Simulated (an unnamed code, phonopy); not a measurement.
Records of electronic-structure calculations.

**SiC (Moissanite 3C, F-43m) at temperature and pressure**

Symmetry: F-43m, No. 216, cubic system. Conventional cell: a = 4.388 Å, b = 4.388 Å, c = 4.388 Å, α = 90.00°, β = 90.00°, γ = 90.00°. Si has 4 C at 1.90 Å nearest. C has 4 Si at 1.90 Å nearest. Farther neighbours are not listed.

```
Si C
1.0
     0.00000    2.19393    2.19393
     2.19393    0.00000    2.19393
     2.19393    2.19393    0.00000
Si C
1 1
Direct
  0.00000 0.00000 0.00000
  0.25000 0.25000 0.25000
```

```
method                                           : DFT RPBE, scalar-relativistic, plane waves, PAW
program                                          : the unnamed code and phonopy 4.10.0
settings of one run                              : cutoff 487.2 eV, 12×12×12 k-mesh, fixed occupations, highest temperature 1200 K, 4×4×4 q-mesh
cost                                             : 7 runs, 11 min in all on 4 threads of Intel Xeon Platinum 8488C (Sapphire Rapids), shared host (the runs of this entry)
notes                                            : The program’s warnings: phonon interpolation lacks quadrupole term and thermal expansion settings.
settings of these figures                        : RPBE, 487.2 eV, k 12×12×12, q 4×4×4, 2 GPa
volume expansion coefficient at 298 K            : 7.74 1e-6/K
C_P at 298 K                                     : 13.86 J/mol-atom/K
entropy at 298 K                                 : 8.777 J/mol-atom/K
isothermal bulk modulus at 298 K                 : 208 GPa
Grüneisen parameter at 298 K                     : 0.7463
volume at 298 K                                  : 10.65 Å³/atom
principal linear expansion coefficients at 298 K : 2.58, 2.58, 2.58 1e-6/K
```

Near room temperature and at 2 GPa SiC (Moissanite 3C) expands by 7.74 × 10⁻⁶/K in volume by RPBE, with C_P = 13.9 J/(mol K) per mole of atoms and B_T = 208 GPa. C_P at room temperature is 56 % of the classical 3R an atom, so the stiffest modes are still partly frozen out.

[Logs are printed without paths, hosts, clocks, repeated set-up lines and the standing remarks that a program may print on its own settings, such as how far it seeks lower states.]

[Hosts, paths, dates, database ids (printed as entryN), source tags and the programs' standing remarks are cut or masked in the printed files.]

[A step with changed settings may run another functional than the one named; its input shows which.]
